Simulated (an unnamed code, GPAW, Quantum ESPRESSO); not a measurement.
# Simulated XPS, UPS and emission spectra of AuCu3, part 6 of 8

Wanted: projected DOS of AuCu3, weighted into photoemission and X-ray emission spectra, at several levels of theory.

unnamed code, Quantum ESPRESSO 7.5 and GPAW 26.7.0; DFT, PBE, plane-wave PAW, default files, scalar-relativistic (the session's first sound run).

So far. Step 4 (With PBEsol): Of the bands kept, 3 cross the Fermi level on this path. Step 5 (Quantum ESPRESSO: self-consistent run): The run ends at a pressure of 4.82 GPa.

## 8. Quantum ESPRESSO: bands

Level of this step: DFT, PBE, plane waves, ultrasoft GBRV pseudopotentials, scalar-relativistic (Quantum ESPRESSO).

The bands are solved at chosen points on the fixed potential.

The input, bands.in:

```
&control
  calculation = 'bands'
  prefix = 'pes'
  outdir = './tmp'
  pseudo_dir = './pp'
  verbosity = 'high'
/
&system
  ibrav = 0
  nat = 4
  ntyp = 2
  ecutwfc = 40.0
  ecutrho = 200.0
  occupations = 'smearing'
  nbnd = 46
  smearing = 'fd'
  degauss = 0.00367
/
&electrons
  conv_thr = 4e-09
  mixing_beta = 0.5
  electron_maxstep = 120
  diago_full_acc = .true.
/
ATOMIC_SPECIES
Au 196.9666 au_pbe_v1.uspp.F.UPF
Cu 63.5460 cu_pbe_v1.2.uspp.F.UPF
CELL_PARAMETERS angstrom
 3.740000000 0.000000000 0.000000000
 0.000000000 3.740000000 0.000000000
 0.000000000 0.000000000 3.740000000
ATOMIC_POSITIONS crystal
Au 0.000000000 0.000000000 0.000000000
Cu 0.500000000 0.500000000 0.000000000
Cu 0.500000000 0.000000000 0.500000000
Cu 0.000000000 0.500000000 0.500000000
K_POINTS crystal
92
 0.00000000 0.00000000 0.00000000 1
 0.00000000 0.03333333 0.00000000 1
 0.00000000 0.06666667 0.00000000 1
 0.00000000 0.10000000 0.00000000 1
 0.00000000 0.13333333 0.00000000 1
 0.00000000 0.16666667 0.00000000 1
 ! [... 84 more points ...]
 0.50000000 0.50000000 0.03333333 1
 0.50000000 0.50000000 0.00000000 1
```

Started as:

```console
OMP_NUM_THREADS=1 mpirun -n 4 pw.x -nk 4 -in bands.in > bands.out
```

The log of the run:

```text
[banner, memory and clock lines left out]
Program PWSCF v.7.5 starts

          URL

     Atomic positions and unit cell read from directory:
     ./tmp/pes.save/

     Message from routine setup:
     using ibrav=0 with symmetry is DISCOURAGED, use correct ibrav instead

     G-vector sticks info

     bravais-lattice index     =            0
     lattice parameter (alat)  =       7.0676  a.u.
     unit-cell volume          =     353.0298 (a.u.)^3
     number of atoms/cell      =            4
     number of atomic types    =            2
     number of electrons       =        68.00
     number of Kohn-Sham states=           46
     kinetic-energy cutoff     =      40.0000  Ry
     charge density cutoff     =     200.0000  Ry
     Exchange-correlation= SLA  PW   PBE  PBE
                           (   1   4   3   4   0   0   0)

     celldm(1)=   7.067576  celldm(2)=   0.000000  celldm(3)=   0.000000
     celldm(4)=   0.000000  celldm(5)=   0.000000  celldm(6)=   0.000000

     crystal axes: (cart. coord. in units of alat)
               a(1) = (   1.000000   0.000000   0.000000 )
               a(2) = (   0.000000   1.000000   0.000000 )
               a(3) = (   0.000000   0.000000   1.000000 )

     reciprocal axes: (cart. coord. in units 2 pi/alat)
               b(1) = (  1.000000  0.000000  0.000000 )
               b(2) = (  0.000000  1.000000  0.000000 )
               b(3) = (  0.000000  0.000000  1.000000 )

     PseudoPot. # 1 for Au read from file:
     ./pp/au_pbe_v1.uspp.F.UPF
     Pseudo is Ultrasoft + core correction, Zval = 11.0
     Generated by new atomic code, or converted to UPF format
     Using radial grid of  985 points,  7 beta functions with:
                l(1) =   0
                l(2) =   0
                l(3) =   1
                l(4) =   1
                l(5) =   2
                l(6) =   2
                l(7) =   3
     Q(r) pseudized with  6 coefficients,  rinner =    1.900   1.900   1.900
                                                       1.900   1.900   1.900
                                                       1.900

     PseudoPot. # 2 for Cu read from file:
     ./pp/cu_pbe_v1.2.uspp.F.UPF
     Pseudo is Ultrasoft + core correction, Zval = 19.0
     Generated by new atomic code, or converted to UPF format
     Using radial grid of  867 points,  6 beta functions with:
                l(1) =   0
                l(2) =   0
                l(3) =   1
                l(4) =   1
                l(5) =   2
                l(6) =   2
     Q(r) pseudized with  8 coefficients,  rinner =    1.150   1.150   1.150
                                                       1.150   1.150

     atomic species   valence    mass     pseudopotential
     Au               11.00   196.96660     Au( 1.00)
     Cu               19.00    63.54600     Cu( 1.00)

     48 Sym. Ops., with inversion, found

                                    s                        frac. trans.

      isym =  1     identity

 cryst.   s( 1) = (     1          0          0      )
                  (     0          1          0      )
                  (     0          0          1      )

 cart.    s( 1) = (  1.0000000  0.0000000  0.0000000 )
                  (  0.0000000  1.0000000  0.0000000 )
                  (  0.0000000  0.0000000  1.0000000 )

      isym =  2     180 deg rotation - cart. axis [0,0,1]

 cryst.   s( 2) = (    -1          0          0      )
                  (     0         -1          0      )
                  (     0          0          1      )

 cart.    s( 2) = ( -1.0000000  0.0000000  0.0000000 )
                  (  0.0000000 -1.0000000  0.0000000 )
                  (  0.0000000  0.0000000  1.0000000 )

      isym =  3     180 deg rotation - cart. axis [0,1,0]

 cryst.   s( 3) = (    -1          0          0      )
                  (     0          1          0      )
                  (     0          0         -1      )

 cart.    s( 3) = ( -1.0000000  0.0000000  0.0000000 )
                  (  0.0000000  1.0000000  0.0000000 )
                  (  0.0000000  0.0000000 -1.0000000 )

      isym =  4     180 deg rotation - cart. axis [1,0,0]

 cryst.   s( 4) = (     1          0          0      )
                  (     0         -1          0      )
                  (     0          0         -1      )

 cart.    s( 4) = (  1.0000000  0.0000000  0.0000000 )
                  (  0.0000000 -1.0000000  0.0000000 )
                  (  0.0000000  0.0000000 -1.0000000 )

      isym =  5     180 deg rotation - cart. axis [1,1,0]

 cryst.   s( 5) = (     0          1          0      )
[...]
cart.    s( 5) = (  0.0000000  1.0000000  0.0000000 )
[...]
isym =  6     180 deg rotation - cart. axis [1,-1,0]

 cryst.   s( 6) = (     0         -1          0      )
[...]
cart.    s( 6) = (  0.0000000 -1.0000000  0.0000000 )
[...]
isym =  7      90 deg rotation - cart. axis [0,0,-1]

 cryst.   s( 7) = (     0         -1          0      )
[...]
cart.    s( 7) = (  0.0000000  1.0000000  0.0000000 )
[...]
isym =  8      90 deg rotation - cart. axis [0,0,1]

 cryst.   s( 8) = (     0          1          0      )
[...]
cart.    s( 8) = (  0.0000000 -1.0000000  0.0000000 )
[...]
isym =  9     180 deg rotation - cart. axis [1,0,1]

 cryst.   s( 9) = (     0          0          1      )
[...]
cart.    s( 9) = (  0.0000000  0.0000000  1.0000000 )
[...]
isym = 10     180 deg rotation - cart. axis [-1,0,1]

 cryst.   s(10) = (     0          0         -1      )
[...]
cart.    s(10) = (  0.0000000  0.0000000 -1.0000000 )
[...]
isym = 11      90 deg rotation - cart. axis [0,1,0]

 cryst.   s(11) = (     0          0         -1      )
[...]
cart.    s(11) = (  0.0000000  0.0000000  1.0000000 )
[...]
isym = 12      90 deg rotation - cart. axis [0,-1,0]

 cryst.   s(12) = (     0          0          1      )
[...]
cart.    s(12) = (  0.0000000  0.0000000 -1.0000000 )
[...]
isym = 13     180 deg rotation - cart. axis [0,1,1]

 cryst.   s(13) = (    -1          0          0      )
[...]
cart.    s(13) = ( -1.0000000  0.0000000  0.0000000 )
[...]
isym = 14     180 deg rotation - cart. axis [0,1,-1]

 cryst.   s(14) = (    -1          0          0      )
[...]
cart.    s(14) = ( -1.0000000  0.0000000  0.0000000 )
[...]
k(   89) = (   0.5000000   0.5000000   0.1000000), wk =   0.0217391
        k(   90) = (   0.5000000   0.5000000   0.0666667), wk =   0.0217391
        k(   91) = (   0.5000000   0.5000000   0.0333333), wk =   0.0217391
        k(   92) = (   0.5000000   0.5000000   0.0000000), wk =   0.0217391

     Dense  grid:    16879 G-vectors     FFT dimensions: (  32,  32,  32)

     Smooth grid:    12053 G-vectors     FFT dimensions: (  30,  30,  30)

     Check: negative core charge=   -0.000010

     The potential is recalculated from file :
     ./tmp/pes.save/charge-density

     Starting wfcs are   48 randomized atomic wfcs

     Band Structure Calculation
     Davidson diagonalization with overlap

     Computing kpt #:     1  of    23 on this pool

     Computing kpt #:     2  of    23 on this pool

     Computing kpt #:     3  of    23 on this pool

     Computing kpt #:     4  of    23 on this pool

     Computing kpt #:     5  of    23 on this pool

     Computing kpt #:     6  of    23 on this pool

     Computing kpt #:     7  of    23 on this pool

     Computing kpt #:     8  of    23 on this pool

     Computing kpt #:     9  of    23 on this pool

     Computing kpt #:    10  of    23 on this pool

     Computing kpt #:    11  of    23 on this pool

     Computing kpt #:    12  of    23 on this pool

     Computing kpt #:    13  of    23 on this pool

     Computing kpt #:    14  of    23 on this pool

     Computing kpt #:    15  of    23 on this pool

     Computing kpt #:    16  of    23 on this pool

     Computing kpt #:    17  of    23 on this pool

     Computing kpt #:    18  of    23 on this pool

     Computing kpt #:    19  of    23 on this pool

     Computing kpt #:    20  of    23 on this pool

     Computing kpt #:    21  of    23 on this pool

     Computing kpt #:    22  of    23 on this pool

     Computing kpt #:    23  of    23 on this pool

     ethr =  5.88E-12,  avg # of iterations = 62.2

     End of band structure calculation

          k = 0.0000 0.0000 0.0000 (  1503 PWs)   bands (ev):

   -96.3002 -96.2918 -96.2918 -53.7186 -53.7186 -53.7186 -53.6924 -53.6924
   -53.6924 -53.6683 -53.6683 -53.6683   6.3673   9.6379   9.6379  10.4800
    10.4800  10.4800  11.5095  12.9765  12.9765  12.9765  13.8398  13.8398
    14.4432  14.4843  14.4843  14.6052  14.6052  14.6052  14.7370  14.7370
    14.7370  17.3204  17.3204  17.3204  22.1779  23.6674  23.6674  27.1245
    27.1245  27.1245  29.0380  29.0380  29.0380  34.1285

          k = 0.0000 0.0333 0.0000 (  1507 PWs)   bands (ev):

   -96.3002 -96.2918 -96.2918 -53.7185 -53.7185 -53.7185 -53.6925 -53.6925
   -53.6924 -53.6685 -53.6684 -53.6684   6.3808   9.6431   9.6446  10.4828
    10.4833  10.4833  11.5128  12.9728  12.9792  12.9792  13.8351  13.8415
    14.4397  14.4784  14.4807  14.5897  14.5897  14.6052  14.7129  14.7129
    14.7370  17.2330  17.3665  17.3665  22.2265  23.6626  23.7316  27.1001
    27.1198  27.1198  28.9550  29.0016  29.0016  34.1035

          k = 0.0000 0.0667 0.0000 (  1499 PWs)   bands (ev):

   -96.3001 -96.2919 -96.2918 -53.7183 -53.7183 -53.7181 -53.6925 -53.6925
   -53.6924 -53.6689 -53.6686 -53.6686   6.4214   9.6585   9.6645  10.4912
    10.4932  10.4932  11.5228  12.9617  12.9871  12.9871  13.8210  13.8463
    14.4285  14.4610  14.4709  14.5308  14.5308  14.6052  14.6599  14.6599
    14.7369  16.9903  17.4984  17.4984  22.3444  23.6484  23.9333  27.0300
    27.0976  27.0976  28.7240  28.9094  28.9094  34.0341

          k = 0.0000 0.1000 0.0000 (  1491 PWs)   bands (ev):

   -96.3000 -96.2920 -96.2918 -53.7179 -53.7179 -53.7175 -53.6926 -53.6926
[...]
27.0335  27.0335  28.3863  28.8078  28.8078  33.9336

          k = 0.0000 0.1333 0.0000 (  1478 PWs)   bands (ev):

[...]
26.8944  26.8944  27.9871  28.7542  28.7542  33.8140

          k = 0.0000 0.1667 0.0000 (  1478 PWs)   bands (ev):

[...]
26.6613  26.6613  27.5679  28.7881  28.7881  33.6866

          k = 0.0000 0.2000 0.0000 (  1486 PWs)   bands (ev):

[...]
26.3431  26.4893  27.1897  28.9153  28.9153  33.5591

          k = 0.0000 0.2333 0.0000 (  1506 PWs)   bands (ev):

[...]
26.3039  26.3423  27.1518  29.1214  29.1214  33.4361

          k = 0.0000 0.2667 0.0000 (  1506 PWs)   bands (ev):

[...]
26.0603  26.2066  27.7526  29.3907  29.3907  33.3230

          k = 0.0000 0.3000 0.0000 (  1506 PWs)   bands (ev):

[...]
25.6964  26.0861  28.5250  29.7110  29.7110  33.2209

          k = 0.0000 0.3333 0.0000 (  1510 PWs)   bands (ev):

[...]
25.3342  25.9831  29.3389  30.0740  30.0740  33.1323

          k = 0.0000 0.3667 0.0000 (  1518 PWs)   bands (ev):

[...]
24.9940  25.8989  30.1617  30.4736  30.4736  33.0583

          k = 0.0000 0.4000 0.0000 (  1502 PWs)   bands (ev):

[...]
24.6815  25.8338  30.9048  30.9048  30.9662  33.0000

          k = 0.0000 0.4333 0.0000 (  1502 PWs)   bands (ev):

[...]
24.3983  25.7877  31.3632  31.3632  31.7045  32.9579

          k = 0.0000 0.4667 0.0000 (  1498 PWs)   bands (ev):

[...]
24.1457  25.7601  31.8437  31.8437  32.2808  32.8756

          k = 0.0000 0.5000 0.0000 (  1510 PWs)   bands (ev):

[...]
23.9584  25.7510  32.2798  32.2798  32.4233  32.4233

[...]
k = 0.4333 0.5000 0.0000 (  1504 PWs)   bands (ev):

[...]
26.7850  26.8892  27.2673  27.4218  33.0910  34.5833

          k = 0.4667 0.5000 0.0000 (  1508 PWs)   bands (ev):

[...]
26.5931  26.6031  26.8172  27.2972  33.8831  34.5965

          k = 0.5000 0.5000 0.0000 (  1516 PWs)   bands (ev):

[...]
26.4745  26.5222  26.5222  27.2535  34.5955  34.5955

          k = 0.4667 0.4667 0.0000 (  1506 PWs)   bands (ev):

[...]
26.5281  26.6760  27.0716  27.3560  33.6130  34.4268

          k = 0.4333 0.4333 0.0000 (  1514 PWs)   bands (ev):

[...]
26.5452  26.8822  27.7533  27.8544  32.6001  33.7092

          k = 0.4000 0.4000 0.0000 (  1516 PWs)   bands (ev):

[...]
26.5732  26.9616  28.3861  28.6774  31.6109  32.6731

          k = 0.3667 0.3667 0.0000 (  1514 PWs)   bands (ev):

[...]
10.9311  10.9509  11.8720  12.5024  12.6426  12.6596  12.9141  13.0823
    13.2164  13.5239  13.7532  13.8542  13.8592  14.0308  14.0472  14.2119
    14.5450  15.7677  16.1282  18.4845  22.8050  24.2863  25.7018  25.8960
    26.6110  26.9971  29.1126  29.5168  30.6489  31.6134

          k = 0.3333 0.3333 0.0000 (  1506 PWs)   bands (ev):

   -96.2970 -96.2939 -96.2929 -53.7151 -53.7058 -53.7053 -53.6992 -53.6949
   -53.6903 -53.6811 -53.6793 -53.6689   8.7455  10.0493  10.7586  10.8084
    10.8093  10.9123  11.8690  12.6250  12.6658  12.6987  13.0016  13.1274
    13.3146  13.4425  13.8141  13.9354  13.9483  14.1158  14.1216  14.2801
    14.3624  15.8611  16.1960  19.3112  22.1111  24.0156  25.9311  26.0443
    26.6575  27.0082  29.7169  29.7679  30.3597  30.7193

[... further rows ...]
```

Electronic bands along the path, in eV, zero at the Fermi level; # counts the bands kept:

```
          point    #19    #20    #21    #22    #23    #24   #25   #26
              Γ  -1.35  -1.35  -1.35   1.23   1.23   1.23  6.09  7.58
0.47 of the way  -1.71  -1.49  -1.35  -1.24   2.84   2.84  6.76  7.36
              X  -1.98  -1.90  -1.49  -1.36   5.83   5.83  6.58  6.58
0.47 of the way  -1.74  -1.71  -1.59  -1.55   2.44   2.94  7.00  7.21
              M  -2.20  -2.12  -0.48  -0.48  -0.38   0.34  8.62  9.53
0.47 of the way  -1.82  -1.79  -1.69   0.02   0.28   4.68  5.05  7.54
              Γ  -1.35  -1.35  -1.35   1.23   1.23   1.23  6.09  7.58
0.47 of the way  -1.58  -1.53  -1.53   1.05   1.07   1.07  6.48  6.99
              R  -1.57  -1.57  -1.13  -1.09  -1.09  -1.09  2.56  4.17
0.47 of the way  -1.67  -1.66  -1.58  -1.51   1.89   2.04  3.62  4.39
              X  -1.98  -1.90  -1.49  -1.36   5.83   5.83  6.58  6.58
      jump to R  -1.57  -1.57  -1.13  -1.09  -1.09  -1.09  2.56  4.17
0.47 of the way  -1.79  -1.78  -0.60  -0.60  -0.46  -0.09  4.81  5.36
              M  -2.20  -2.12  -0.48  -0.48  -0.38   0.34  8.62  9.53
```

Of the bands kept, 3 cross the Fermi level on this path.

(Part 6 of 8 ends here.)

[Logs are printed without paths, hosts, clocks, repeated set-up lines and the standing remarks that a program may print on its own settings, such as how far it seeks lower states.]

[Hosts, paths, dates, database ids (printed as entryN), source tags and the programs' standing remarks are cut or masked in the printed files.]

[Maps of the electrostatic potential energy from the unnamed code leave out the sawtooth potential of an applied field or a dipole correction, so their vacuum need not be flat; work functions include it.]

[Peak lists hold at most the 14 tallest peaks of each spectrum; further lines can be left out.]
